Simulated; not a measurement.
# How the geometry moves the gap of Ag2S (P2_1/c)

How far does the choice of cell move the gap? The case is Ag2S (P2_1/c).

Main program and level: unnamed code; LDA, HSE06 and G0W0, plane waves, PAW.

Most raw output is cut from this account.

In doubt: one-shot GW on d or f shells is unsure (steps 6, 7), so the values of those runs are not to be relied on.

### Step 1. Starting point

The structure is monoclinic, space group P2_1/c (No. 14). The conventional cell has a = 4.231 Å, b = 6.930 Å, c = 8.290 Å, α = 90.00°, β = 110.70°, γ = 90.00°. Nearest to Ag lie 3 S at 2.48 to 3.03 Å. Ag has 4 S at 2.55 to 2.99 Å nearest. Nearest to S lie 7 Ag at 2.48 to 3.03 Å. Farther neighbours and most contacts between anions are not listed.

The cell and positions come from the Crystallography Open Database and are kept as given unless a step says otherwise. The default PAW set here is soft_2. Its files were made with PBE.

### Step 2. LDA bands at the given cell

Levels along a band path, at the cheap level, show where the edges lie and whether the meshes to come will hold them.

This step: DFT, LDA, plane waves, PAW.

File input.yaml:

```yaml
crystal:
  lattice:
    - [4.231, 0.0, 0.0]
    - [0.0, 6.93, 0.0]
    - [-2.9302236439, 0.0, 7.7552644279]
  atoms:
    - { symbol: Ag, position: [0.4562, 0.9831, 0.6925] }
    - { symbol: Ag, position: [0.5438, 0.4831, 0.8075] }
    - { symbol: Ag, position: [0.5438, 0.0169, 0.3075] }
    - { symbol: Ag, position: [0.4562, 0.5169, 0.1925] }
    - { symbol: Ag, position: [0.8535, 0.6787, 0.5638] }
    - { symbol: Ag, position: [0.1465, 0.1787, 0.9362] }
    - { symbol: Ag, position: [0.1465, 0.3213, 0.4362] }
    - { symbol: Ag, position: [0.8535, 0.8213, 0.0638] }
    - { symbol: S, position: [0.2388, 0.762, 0.8694] }
    - { symbol: S, position: [0.7612, 0.262, 0.6306] }
    - { symbol: S, position: [0.7612, 0.238, 0.1306] }
    - { symbol: S, position: [0.2388, 0.738, 0.3694] }
kpoints:
  mp_grid: { grid: [6, 4, 4] }
  band_path:
    path:
      - [0.0, 0.0, 0.0]
      - [0.0, 0.5, 0.0]
      - [0.0, 0.5, 0.5]
      - [0.0, 0.0, 0.5]
      - [0.0, 0.0, 0.0]
      - [-0.5, 0.0, 0.5]
      - [-0.5, 0.5, 0.5]
      - [0.0, 0.5, 0.0]
      - [-0.5, 0.5, 0.0]
      - [-0.5, 0.0, 0.0]
      - [0.0, 0.0, 0.0]
    npoints: 10
hamiltonian:
  xc: lda
scf:
  occupations: { method: fermi_dirac, width: 0.02 }
  n_extra_bands: 8
output:
  eigenvalues: true
  write_density: true
  write_potential: true
  elf: true
  volumetric_format: npy
```

The run is started by

```bash
$ dft run input.yaml --threads 3 --pin off --max-ram 92160MiB --backend cuda --events-out ev --progress --plain --runs-dir out --devices 1 --max-vram 13GiB
```

Run time: 17 s. Hardware: 1 × NVIDIA H100 80GB HBM3 (shared by 6 runs) with 3 threads of AMD EPYC 7R13 (Zen 3), shared host; peak memory 1.3 GiB.

Numbers from this step:

```yaml
filled_bands: 88
gap: 0.5727 eV
valence_top_at: k = (-0.100, 0.000, 0.000)
conduction_bottom_at: Γ
least_direct_gap: 0.6026 eV
```

The gap is indirect, with the least direct gap 0.03 eV higher.

### Step 3. The relaxed cell

Cell and ions were relaxed with LDA; that run is not shown. It left this cell:

It takes space group P2_1/c (No. 14, monoclinic). Conventional cell: a = 4.241 Å, b = 6.913 Å, c = 7.646 Å, α = 90.00°, β = 108.92°, γ = 90.00°. Ag has 3 S at 2.41 to 3.13 Å and 5 Ag at 2.87 to 3.03 Å nearest. Ag has 4 S at 2.47 to 2.84 Å nearest. S has 7 Ag at 2.41 to 3.13 Å nearest. Farther neighbours and most contacts between anions are not listed.

### Step 4. LDA at the relaxed cell

The cell differs from the one that the last finished run ended in (a 4.231 → 4.241 Å, b 6.930 → 6.913 Å, c 8.290 → 7.646 Å, β 110.7 → 108.9°).

input.yaml, the sections that differ from step 2:

```yaml
crystal:
  lattice:
    - [4.2391932699, 0.0, 0.1292177222]
    - [0.0, 6.9126601301, 0.0]
    - [-2.6990467374, 0.0, 7.154179113]
  atoms:
    - { symbol: Ag, position: [0.487621994, 0.9985358604, 0.6853188869] }
    - { symbol: Ag, position: [0.512378006, 0.4985358604, 0.8146811131] }
    - { symbol: Ag, position: [0.512378006, 0.0014641396, 0.3146811131] }
    - { symbol: Ag, position: [0.487621994, 0.5014641396, 0.1853188869] }
    - { symbol: Ag, position: [0.8343264018, 0.6838716758, 0.5550910841] }
    - { symbol: Ag, position: [0.1656735982, 0.1838716758, 0.9449089159] }
    - { symbol: Ag, position: [0.1656735982, 0.3161283242, 0.4449089159] }
    - { symbol: Ag, position: [0.8343264018, 0.8161283242, 0.0550910841] }
    - { symbol: S, position: [0.2310909874, 0.7900824805, 0.8543711275] }
    - { symbol: S, position: [0.7689090126, 0.2900824805, 0.6456288725] }
    - { symbol: S, position: [0.7689090126, 0.2099175195, 0.1456288725] }
    - { symbol: S, position: [0.2310909874, 0.7099175195, 0.3543711275] }
# kpoints, hamiltonian, scf, output: as in step 2
```

Run time: 16 s. Hardware: 1 × NVIDIA H100 80GB HBM3 (shared by 6 runs) with 3 threads; peak memory 1.2 GiB; 15 s of CPU time.

This step gave:

```yaml
gap: 0.5657 eV
valence_top_at: k = (-0.150, 0.000, 0.000)
conduction_bottom_at: Y_2
least_direct_gap: 0.7382 eV
```

The gap is indirect, with the least direct gap 0.17 eV higher.

### Step 5. HSE06 at the relaxed cell

HSE06 mixes in a quarter of exact exchange at short range. Exchange couples all pairs of k points, which makes a full band path dear, so levels are read on the mesh and at chosen points.

This step: DFT, HSE06, plane waves, PAW.

input.yaml: that of step 4 with these lines changed.

```diff
@@ -19,3 +19,3 @@
 kpoints:
-  mp_grid: { grid: [6, 4, 4] }
+  mp_grid: { grid: [4, 2, 2] }
   band_path:
@@ -26,14 +26,13 @@
       - [0.0, 0.0, 0.5]
-      - [0.0, 0.0, 0.0]
       - [-0.5, 0.0, 0.5]
       - [-0.5, 0.5, 0.5]
-      - [0.0, 0.5, 0.0]
       - [-0.5, 0.5, 0.0]
       - [-0.5, 0.0, 0.0]
-      - [0.0, 0.0, 0.0]
-    npoints: 10
+      - [-0.1, 0.0, 0.0]
+      - [-0.15, 0.0, 0.0]
+    npoints: 1
 hamiltonian:
-  xc: lda
+  xc: hse06
 scf:
-  occupations: { method: fermi_dirac, width: 0.02 }
+  occupations: { method: fixed }
   n_extra_bands: 8
```

The job ended after 72 s (1 × NVIDIA H100 80GB HBM3 (shared by 6 runs) with 3 threads; peak memory 1.6 GiB; 78 s of CPU time).

This step gave:

| Property | Result |
| --- | --- |
| gap | 1.558 eV |
| valence top at | k = (-0.100, 0.000, 0.000) |
| conduction bottom at | Γ |
| least direct gap | 1.585 eV |

The gap stands +0.99 eV against LDA, and the conduction bottom moves to Γ.

### Step 6. G0W0 at the relaxed cell

G0W0 replaces the xc potential by the self-energy, built once from these orbitals. Only a window of levels is corrected, while the sums run over the empty bands that the input names.

This step: G0W0 on LDA, plane waves, PAW.

input.yaml: that of step 5 with these lines changed.

```diff
@@ -20,25 +20,11 @@
   mp_grid: { grid: [4, 2, 2] }
-  band_path:
-    path:
-      - [0.0, 0.0, 0.0]
-      - [0.0, 0.5, 0.0]
-      - [0.0, 0.5, 0.5]
-      - [0.0, 0.0, 0.5]
-      - [-0.5, 0.0, 0.5]
-      - [-0.5, 0.5, 0.5]
-      - [-0.5, 0.5, 0.0]
-      - [-0.5, 0.0, 0.0]
-      - [-0.1, 0.0, 0.0]
-      - [-0.15, 0.0, 0.0]
-    npoints: 1
 hamiltonian:
-  xc: hse06
+  xc: lda
 scf:
   occupations: { method: fixed }
-  n_extra_bands: 8
-output:
-  eigenvalues: true
-  write_density: true
-  write_potential: true
-  elf: true
-  volumetric_format: npy
+gw:
+  n_empty_bands: 452
+  ecut_chi: 96
+  qp_bands: [v4, c4]
+  qp_kpoints: band_edges
+  screening: { model: contour_deformation }
```

It took 54 s on 1 × NVIDIA H100 80GB HBM3 (shared by 6 runs) with 3 threads; peak memory 2.1 GiB; 83 s of CPU time.

This step gave:

| Item | Value |
| --- | --- |
| bands summed | 540 |
| RPA ε∞ on this mesh (eigenvalues) | 15.64, 18.68, 19.66 |
| plane waves in the screening matrix | 459 |
| G0W0 gap on the mesh | 1.072 eV |
| k of the valence top | 0, 0, 0 |
| k of the conduction bottom | -0.5, 0, 0 |
| starting gap on the mesh | 0.6105 eV |
| least direct G0W0 gap on the computed points | 1.204 eV |

The gap on the mesh goes from 0.61 eV to 1.07 eV, a correction of +0.46 eV. Between the two edge states, bare exchange in place of the xc potential would open the gap by 6.65 eV, and correlation takes back 6.18 eV. The start differs from the 0.57 eV found before because this mesh misses an edge.

### Step 7. G0W0 at the given cell

File input.yaml:

```yaml
crystal:
  lattice:
    - [4.231, 0.0, 0.0]
    - [0.0, 6.93, 0.0]
    - [-2.9302236439, 0.0, 7.7552644279]
  atoms:
    - { symbol: Ag, position: [0.4562, 0.9831, 0.6925] }
    - { symbol: Ag, position: [0.5438, 0.4831, 0.8075] }
    - { symbol: Ag, position: [0.5438, 0.0169, 0.3075] }
    - { symbol: Ag, position: [0.4562, 0.5169, 0.1925] }
    - { symbol: Ag, position: [0.8535, 0.6787, 0.5638] }
    - { symbol: Ag, position: [0.1465, 0.1787, 0.9362] }
    - { symbol: Ag, position: [0.1465, 0.3213, 0.4362] }
    - { symbol: Ag, position: [0.8535, 0.8213, 0.0638] }
    - { symbol: S, position: [0.2388, 0.762, 0.8694] }
    - { symbol: S, position: [0.7612, 0.262, 0.6306] }
    - { symbol: S, position: [0.7612, 0.238, 0.1306] }
    - { symbol: S, position: [0.2388, 0.738, 0.3694] }
kpoints:
  mp_grid: { grid: [4, 2, 2] }
hamiltonian:
  xc: lda
scf:
  occupations: { method: fixed }
gw:
  n_empty_bands: 485
  ecut_chi: 96
  qp_bands: [v4, c4]
  qp_kpoints: band_edges
  screening: { model: contour_deformation }
```

Elapsed: 56 s, on 1 × NVIDIA H100 80GB HBM3 (shared by 6 runs) with 3 threads; peak memory 2.2 GiB; 85 s of CPU time.

This step gave:

| Quantity | Value |
| --- | --- |
| bands summed | 573 |
| RPA ε∞ on this mesh (eigenvalues) | 15.81, 16.89, 23.91 |
| plane waves in the screening matrix | 501 |
| G0W0 gap on the mesh | 0.9740 eV |
| k of the valence top | 0, 0, 0 |
| k of the conduction bottom | 0, 0, 0 |
| starting gap on the mesh | 0.5986 eV |
| least direct G0W0 gap on the computed points | 0.9740 eV |

The gap on the mesh goes from 0.60 eV to 0.97 eV, a correction of +0.38 eV. Between the two edge states, bare exchange in place of the xc potential would open the gap by 4.71 eV, and correlation takes back 4.34 eV. The start differs from the 0.57 eV found before because this mesh misses an edge.

### Step 8. Together

G0W0 rows are gaps on the mesh, lowered by the amount that the mesh misses the start's edges, a rough step that assumes the same correction there.

```csv
level,given cell (eV),relaxed cell (eV),change (eV)
LDA,0.57,0.57,−0.01
HSE06,-,1.56,-
G0W0@LDA,0.95,1.03,+0.08
```

### Step 9. Outcome

```json
{
  "volume change": "−6.7 %",
  "LDA, given cell": "0.57 eV",
  "LDA, relaxed cell": "0.57 eV",
  "HSE06, relaxed cell": "1.56 eV",
  "G0W0@LDA, relaxed cell": "1.03 eV",
  "G0W0@LDA, given cell": "0.95 eV",
  "known limits": "not at the basis limit; d shell near the gap, gap tends to lie low; no spin-orbit coupling; coarse k mesh"
}
```

**Reading.** Relaxation changes the volume by −6.7 % and the gap by −0.01 eV (LDA) and +0.08 eV (G0W0@LDA). Bands and cutoff are finite, so the gap is not at the basis limit. The miss can reach some tenths of an eV and take either sign; the mesh is an error of its own. The 4×2×2 mesh is coarse for this cell (its supercell is 14 Å along the shortest edge). The RPA ε∞ on it, from the LDA start, is 15.81, 16.89 and 23.91; such meshes misread the long-range screening, most where the gap is narrow. A d shell, filled or nearly so, lies near the gap. One-shot GW converges very slowly in bands there, not always from below, and on a semilocal start the gap tends to come out low; starts rich in exact exchange can overshoot instead. The many-body steps are scalar-relativistic: spin-orbit coupling is not in them.

[Paths, hosts, dates, memory and timing lines, banners, echoed tables and standing remarks are left out of the program output.]

[Logs are printed without paths, hosts, clocks, repeated set-up lines and the standing remarks that a program may print on its own settings, such as how far it seeks lower states.]

[Runs of the session that timed out or met a known fault of the program may be left out.]

[Cells called generated may have been cut or substituted from an entry of the Crystallography Open Database or the Materials Project.]

[Hosts, paths, dates, database ids (printed as entryN), source tags and the programs' standing remarks are cut or masked in the printed files.]
